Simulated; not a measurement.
# LiF (Fm-3m): V_F, q = 0, part 2 of 2

How does the lattice of LiF (Fm-3m) respond to V_F at charge 0, and which states lie at the filling edge? The model is a cell of 54 host atoms with 1 F taken out.

Plane-wave PAW DFT, PBEsol; relaxation and single points of a defect supercell.

So far: Set-up; Relaxation, PBEsol.

**3. Levels and charges at this geometry**

Level of this step: plane-wave PAW DFT, PBEsol; single point of a neutral defect supercell on the structure relaxed with PBEsol; PAW set soft_1.

The relaxed structure is kept and the sampling changed to a 2×2×2 shifted mesh. This run also reports how far each state near the gap is spread, and the spin density at the nuclei.

The sampling is now a 2×2×2 shifted mesh.

Input file q0_M1.point/input.yaml:

```yaml
crystal:
  checkpoint: "../q0_M1.relax.run"
  host: checkpoint
basis:
  ecutwfc: 420
  xc_grid: 2
hamiltonian:
  xc: pbesol
  pseudopotentials: { kind: paw, paw: { folder: soft_1 }, xc_functional: pbe }
kpoints:
  mp_grid: { grid: [2, 2, 2], shift: [0.5, 0.5, 0.5] }
magnetization:
  spin_polarized: true
  initial_magnetization: 1
  spin_locking: { lock_magnetization: hard }
scf:
  occupations: { method: fermi_dirac, width: 0.01 }
  max_iter: 80
output:
  forces: true
  eigenvalues: true
  charged_corrections:
    epsilon: 2.09
    static_epsilon: 9.46
    defect_position: [0.5, 0.5, 0.5]
  eigenstates: { localisation: true }
  populations: true
  efg: {}
  band_densities: [{ bands: [v1, v1] }, { bands: [c1, c1] }]
  write_density: true
  write_potential: true
  volumetric_format: npy
checkpoint:
  read: "../q0_M1.relax.run"
  write: "../q0_M1.point.run"
  compress: false
  write_wavefunctions: false
  write_every: 100000
```

The run is started by

```sh
$ dft run input.yaml --threads 4 --pin off --max-ram 7536MiB --backend cpu --events-out ev --progress --plain --runs-dir out
```

Numbers of over 12 decimals in the logs are rounded to 6 here.

What it wrote:

```text
[...]
crystal.checkpoint: the structure is that of <dir>, a `relax` run, at its step 4: its result, under pbesol at a charge of 0 e; 53 atoms read, 0 with a starting moment; crystal.structure_sha256 for this input is
[...]
Crystal: 53 atoms, lattice volume = 434.138 Å³
Basis set: ecut = 420 eV, 8441 PW (Γ), exchange–correlation on 120×120×120 points (8 copies of the dense FFT grid, shifted against one another)
Bands: 185, of which v1, the nominal top of the filled ones, is band 132 counted from 1 (131 counted from 0)
Symmetry: 1 space group operations
[...]
k-points: 4 of 8 (time reversal used)
[...]
Starting moments: Σ|m| = 1 μB on 53 of 53 sites; this step starts from the density that it was given
[...]
SCF iter   8: F=-26372.501702 eV  HF=-26372.501702 eV  |F-HF|=2.00e-10  |Δ(HF+E_count)|=   2.47e-9  Δρ=1.75e-7 (↑1.57e-7 ↓1.75e-7)  dr2=2.89e-10  dr2_m=4.05e-12  M=1.000 μB ∫|m|=1.010 μB  ethr=1.55e-12  ⟨swp⟩=5.6  Hψ=5629  notcnv=0
SCF 1 converged in 8 iterations: F = -26372.501702 eV  dr2 = 2.89e-10
[...]
SCF converged after 8 iterations
Stability checked in part: among states of this total moment the steps that led to this state did not find it unstable. No probe was made; neither looks for a lower state of another moment (fixed_total_moment; see scf.lower_state_search)
Magnetization: 1.0000 μB (132.0000 up, 131.0000 down)
Absolute magnetization: 1.0095 μB (∫|ρ↑−ρ↓|, with the PAW one-centre terms)
[...]
Per-site moments (μB) at R_I (Å): [(2.0401238550382576e-5, 0.824813), (0.000167166, 0.825618), (0.000302344, 0.822921), [... 50 left out ...]
Free energy (F): -26372.501702 eV
[...]
Internal energy: -26372.501702 eV  (E = F + TS)
E sigma→0 (E₀):  -26372.501702 eV
Fermi energy:    7.675691 (↑ 8.561319, ↓ 4.636482) eV
[...]
--- Forces (eV/Å), atoms counted from 1 ---
  atom   1  Li    -0.00371936    -0.00084320    -0.00201860
  atom   2  F     -0.00493853    -0.00311517     0.00571406
  [... 7 atoms left out ...]
  atom  10  F      0.00135221    -0.00683252    -0.01161761
  [... 1 atom left out ...]
  atom  12  F      0.01280086    -0.00041539    -0.01051518
  [... 15 atoms left out ...]
  atom  28  Li     0.00294957    -0.00370675     0.01663175
  atom  29  F      0.00583529     0.00632360    -0.00963553
  [... 2 atoms left out ...]
  atom  32  Li     0.00346814     0.02127360     0.00333393
  atom  33  F      0.00877333    -0.00357999     0.00762104
  atom  34  Li    -0.01925118     0.00050537    -0.00205164
  [... 9 atoms left out ...]
  atom  44  Li     0.01209634    -0.00123987     0.00275808
  [... 1 atom left out ...]
  atom  46  Li     0.00400366    -0.01528188     0.00093106
  [... 3 atoms left out ...]
  atom  50  Li     0.00786319    -0.00237520    -0.01557321
  [... 3 atoms left out ...]
  max |Σ_I F_I| component: 1.39e-7 eV/Å
--- PAW observables at the nuclei: V_zz in 10²¹ V/m², potentials from the cell's mean, atoms counted from 1 ---
  [... 18 lines on atoms farther from the defect left out ...]
  atom  10  F  V_zz =    -0.091898   η = 0.4487   by run symmetry: allowed
            electrostatic potential = -734.534962 V   contact ρ = 3115.056415 e/Å³   contact ρ_s (e/Å³): all electrons +0.209471, valence +0.230505
  [... 2 lines on atoms farther from the defect left out ...]
  atom  12  F  V_zz =    -0.089694   η = 0.5122   by run symmetry: allowed
[...]
atom  28  Li V_zz =    -0.014488   η = 0.0321   by run symmetry: allowed
[...]
atom  29  F  V_zz =    -0.092455   η = 0.2715   by run symmetry: allowed
[...]
atom  32  Li V_zz =    -0.014902   η = 0.0338   by run symmetry: allowed
[...]
atom  33  F  V_zz =    -0.090720   η = 0.4626   by run symmetry: allowed
[...]
atom  34  Li V_zz =    -0.014439   η = 0.0674   by run symmetry: allowed
[...]
atom  44  Li V_zz =    -0.015810   η = 0.1266   by run symmetry: allowed
[...]
atom  46  Li V_zz =    -0.015164   η = 0.0823   by run symmetry: allowed
[...]
atom  50  Li V_zz =    -0.014953   η = 0.1172   by run symmetry: allowed
[...]
--- Band table (eV; the first three rows and the last of 8) ---
[...]
[... further k-points left out ...]
--- Löwdin populations: 53 sites ---
  site symbol       q [e]    m [muB]
     0     Li      2.2207     0.0007
     1      F      7.7199     0.0004
  [... 7 atoms left out ...]
     9      F      7.7226     0.0092
  [... 1 atom left out ...]
    11      F      7.7226     0.0092
  [... 15 atoms left out ...]
    27     Li      2.2958     0.1012
    28      F      7.7226     0.0091
  [... 2 atoms left out ...]
    31     Li      2.2956     0.1009
    32      F      7.7226     0.0092
    33     Li      2.2958     0.1012
  [... 9 atoms left out ...]
    43     Li      2.2962     0.1017
  [... 1 atom left out ...]
    45     Li      2.2960     0.1014
  [... 3 atoms left out ...]
    49     Li      2.2960     0.1014
  [... 3 atoms left out ...]
  spilling = 0.006784 (of n_electrons = 263.000000)
--- Band densities, each state counted as filled ---
  window                                       electrons  max residual (eV)  cut levels
  bands: [v1, v1]                    1.000000 + 1.000000             1.1e-4           0
  bands: [c1, c1]                    1.000000 + 1.000000             2.1e-4           0
```

The job ended after 70 s (4 threads of Arm Neoverse V1, shared host; peak memory 1.9 GiB; 4.5 min of CPU time).

Under PBEsol at a 2×2×2 shifted mesh the largest force component on this structure is 0.02 eV/Å.

From eigenstates.tsv, first k-point; energies on the run's zero. The participation number counts the atoms that a state is spread over, of 53; bands count from 0.

| spin | band | energy (eV) | occupation | participation | largest share on | share |
| --- | --- | --- | --- | --- | --- | --- |
| down | 125 | 0.621 | 1.00 | 17.8 | F20 | 0.11 |
| down | 126 | 0.643 | 1.00 | 23.9 | F12 | 0.06 |
| down | 127 | 0.669 | 1.00 | 22.7 | F53 | 0.07 |
| down | 128 | 0.669 | 1.00 | 22.6 | F2 | 0.07 |
| down | 129 | 0.759 | 1.00 | 26.3 | F8 | 0.05 |
| down | 130 | 0.759 | 1.00 | 26.1 | F20 | 0.05 |
| down | 131 | 8.501 | 0.00 | 11.9 | Li44 | 0.12 |
| down | 132 | 10.366 | 0.00 | 48.3 | Li1 | 0.03 |
| down | 133 | 11.117 | 0.00 | 50.6 | F10 | 0.02 |
| down | 134 | 11.482 | 0.00 | 42.9 | F31 | 0.05 |
| down | 135 | 11.483 | 0.00 | 42.9 | Li44 | 0.04 |
| up | 126 | 0.634 | 1.00 | 24.4 | F12 | 0.06 |
| up | 127 | 0.662 | 1.00 | 23.1 | F53 | 0.07 |
| up | 128 | 0.662 | 1.00 | 23.0 | F2 | 0.07 |
| up | 129 | 0.755 | 1.00 | 25.9 | F8 | 0.05 |
| up | 130 | 0.755 | 1.00 | 25.8 | F20 | 0.05 |
| up | 131 | 6.736 | 1.00 | 9.8 | Li44 | 0.13 |
| up | 132 | 10.272 | 0.00 | 50.0 | Li1 | 0.03 |
| up | 133 | 10.950 | 0.00 | 41.8 | Li46 | 0.04 |
| up | 134 | 11.232 | 0.00 | 28.5 | Li32 | 0.07 |
| up | 135 | 11.235 | 0.00 | 28.6 | Li44 | 0.08 |
| up | 136 | 11.517 | 0.00 | 49.2 | F2 | 0.03 |

Under PBEsol at the first k-point of a 2×2×2 shifted mesh, the highest filled state is spin up, spread over 10 of 53 atoms, and the lowest empty one, 1.76 eV above it, is spin down, spread over 12 of 53 atoms.

Löwdin populations of the atoms near the centre, and their excess over far atoms of the same element, which can also hold differences between inequivalent host sites (the log counts sites from 0):

| atom | distance from the centre (Å) | electrons | excess |
| --- | --- | --- | --- |
| Li34 | 2.04 | 2.296 | 0.073 |
| Li28 | 2.05 | 2.296 | 0.073 |
| Li46 | 2.05 | 2.296 | 0.074 |
| Li44 | 2.05 | 2.296 | 0.074 |
| Li50 | 2.05 | 2.296 | 0.074 |
| Li32 | 2.05 | 2.296 | 0.073 |
| F12 | 2.84 | 7.723 | 0.002 |
| F33 | 2.84 | 7.723 | 0.002 |

The atoms' spheres hold 0.19 of the 1 μB, none over 0.02 μB.

Contact couplings A = (2/3) μ0 ge μB gN μN ρs / (2S h), for each element's most abundant magnetic isotope:

| atom | isotope | distance from the centre (Å) | contact spin density (e/Å³) | A (MHz) |
| --- | --- | --- | --- | --- |
| F33 | 19F | 2.84 | 0.211 | 131.2 |
| F26 | 19F | 2.84 | 0.210 | 131.1 |
| F10 | 19F | 2.84 | 0.209 | 130.6 |
| F29 | 19F | 2.84 | 0.209 | 130.6 |
| F39 | 19F | 2.84 | 0.209 | 130.5 |
| F45 | 19F | 2.84 | 0.209 | 130.2 |
| F22 | 19F | 2.84 | 0.209 | 130.1 |
| F31 | 19F | 2.84 | 0.208 | 129.9 |
| F12 | 19F | 2.84 | 0.208 | 129.9 |
| F24 | 19F | 2.84 | 0.208 | 129.8 |

Spin density in the ac plane at fractional y = 0.500, through the centre, with atoms of F within 0.45 Å of it.

Ten even steps from '_' (0.000 e/Å³) to '@' (0.090 e/Å³), each cell a mean:
```
________________________________________________
________________________________________________
________________________________________________
________..____________....______________________
________--::__________..--______________________
________________________________________________
________________........________________________
______________..::------::..____________________
____________..::==++**++==--..__________________
____________..::==**######++--..________________
________..____::==**%%@@@@##++--..______________
________--..__..--**%%@@@@@@##==::____--..______
________....____::==##@@@@@@%%++--..__....______
________________..--++##%%%%##**--..____________
__________________..--==**##**++--::____________
____________________..::--======::..____________
________________________..::::::..______________
____________________________....________________
______________________....____________::________
______________________..--..__________--..______
________________________________________________
________________________________________________
________________________________________________
________________________________________________
```
Columns run along a (8.5 Å), rows up along c (8.5 Å). Atoms in or near the plane, at fractional coordinates: F at (0.17, 0.17), F at (0.17, 0.50), F at (0.17, 0.83), F at (0.50, 0.17), F at (0.50, 0.83), F at (0.83, 0.17), F at (0.83, 0.50), F at (0.83, 0.83).

Valence density in the ac plane at fractional y = 0.500, through the centre, with atoms of F within 0.45 Å of it. It is the smooth field of the valence electrons, not physical close to the nuclei.

Ten steps, logarithmic in the rise over the least value, from '_' (0 e/Å³) to '@' (12 e/Å³), each cell a mean:
```
__..::::..________..::::..________..::::..______
..--==++==::____..--++++==::____..--==++==::____
..--**%%##++::__..--**%%##++::__..--**%%##++::__
__--**@@@@##==..__::**@@@@##==..__--**@@@@##==..
__..==##@@%%++::__..==##@@%%++::__..==##@@%%++::
____..==****==::____..==****==::____..==****==::
______..::----..______..::----..______..------..
__________....____________....____________....__
__..::::..________________________..::::..______
..--==++==..____________________..--==++==::____
..--**%%##++::__________________..--**%%##++::__
__--**@@@@##==..__________________::**@@@@%%==..
__..==%%@@%%++::__________________..==##@@%%++::
____::==****==::____________________..==****++::
______..::----..______________________..::----..
__________....____________________________....__
__..::::..________..::::..________..::::..______
..--==++==::____..--==++==::____..::==++==::____
..--**%%##==::__..--**%%##++..__..--**%%##++::__
__--**@@@@##==..__::**@@@@##==..__::**@@@@%%==..
__..==##@@%%++::__..==%%@@%%++::__..==##@@%%++::
____::==****==::____::==****==::____..==****++::
______..------..______..------..______..------..
__________....____________....____________....__
```
Columns run along a (8.5 Å), rows up along c (8.5 Å). Atoms in or near the plane, at fractional coordinates: F at (0.17, 0.17), F at (0.17, 0.50), F at (0.17, 0.83), F at (0.50, 0.17), F at (0.50, 0.83), F at (0.83, 0.17), F at (0.83, 0.50), F at (0.83, 0.83).

Electrostatic potential energy in the ac plane at fractional y = 0.500, through the centre, with atoms of F within 0.45 Å of it. With pseudopotentials it is smooth inside the atoms' cores, unlike the true potential.

Values in eV, 13 rows by 16 columns, each cell a mean:
```
  7   5   3   7   7   7   6   2   6   7   7   7   3   5   7   7
  7 -11 -33 -15   6   7   0 -31 -25   2   7   6 -22 -31  -5   7
  7   2 -25 -32  -1   7   6 -15 -34 -12   7   7  -5 -32 -24   5
  7   7   6   2   6   7   7   7   3   4   7   7   7   5   2   7
  7   7   7   7   7   7   8   8   8   7   7   7   7   7   7   7
  7  -7 -22  -3   7   7   9   9   9   8   7   6 -15 -18   2   7
  7  -4 -35 -33   1   8   8   9   9   9   8   7 -13 -38 -23   6
  7   7   0 -10   3   7   7   8   9   9   8   7   7  -5  -8   6
  7   7   7   7   7   7   7   7   8   7   7   7   7   7   7   7
  7   0  -7   4   7   7   4  -7   1   7   7   7  -5  -3   6   7
  7  -9 -37 -27   4   7   1 -32 -35  -3   7   6 -21 -38 -16   7
  7   6 -11 -23   0   7   7  -5 -23  -9   7   7   3 -19 -19   5
  7   7   7   6   7   7   7   7   7   7   7   7   7   7   6   7
```
Columns run along a (8.5 Å; values clipped at the 3rd and 97th percentile), rows up along c (8.5 Å). Atoms in or near the plane, at fractional coordinates: F at (0.17, 0.17), F at (0.17, 0.50), F at (0.17, 0.83), F at (0.50, 0.17), F at (0.50, 0.83), F at (0.83, 0.17), F at (0.83, 0.50), F at (0.83, 0.83).

From the caveats of place-levels on the PBEsol run of this state at a 2×2×2 shifted mesh, each cut to its opening words:

- charge 0 (1 μB): its alignment with the host at atomic sites is doubtful: the cell is too small to show whether the defect's potential has decayed: take a larger one

**4. What came out**

| Item | Value |
| --- | --- |
| charge | 0 |
| total moment | 1.00 μB, locked in the input |
| energy gained in the first finished relaxation of this state as set up | 0.36 eV, from the randomly displaced start |
| largest displacement from the ideal sites | 0.05 Å |
| atoms nearest to the centre | Li 2.04, Li 2.05, Li 2.05, Li 2.05, Li 2.05, Li 2.05 Å |
| highest filled state at the first k-point | spin up, spread over 10 of 53 atoms |
| lowest empty state at the first k-point | 1.76 eV above it, spin down, spread over 12 of 53 atoms |
| largest contact hyperfine coupling | 131 MHz (19F, F33) |

At charge 0 the cell relaxes by 0.36 eV from its start (a figure that depends in part on that start) in its first finished relaxation; after the last one (PBEsol) atoms stand up to 0.05 Å from the ideal sites; at the first k-point the highest filled state is spread over 10 of 53 atoms and the lowest empty one lies 1.76 eV above it. place-levels (PBEsol) holds charge 0 at 1 μB, and puts (+1/0) at 6.04 eV and (0/−1) at 7.51 eV above the valence top, with a gap of 9.06 eV. The energy fell by 0.357 eV from the randomly displaced start; against the sites as typed, Li32 ends farthest off, by 0.05 Å, once the mean shift is taken out. Limits: the images are only 8.5 Å apart; PBEsol makes the gap too small and tends to spread out bound carriers.

[Logs are printed without paths, hosts, clocks, repeated set-up lines and the standing remarks that a program may print on its own settings, such as how far it seeks lower states.]

[Hosts, paths, dates, database ids (printed as entryN), source tags and the programs' standing remarks are cut or masked in the printed files.]

[A defect's name tells the site on which it was built; relaxed atoms can leave that site.]

[For some hosts the program warned that the k-mesh of the response run may be too coarse for force constants and the static dielectric constant; such warnings are not shown here.]
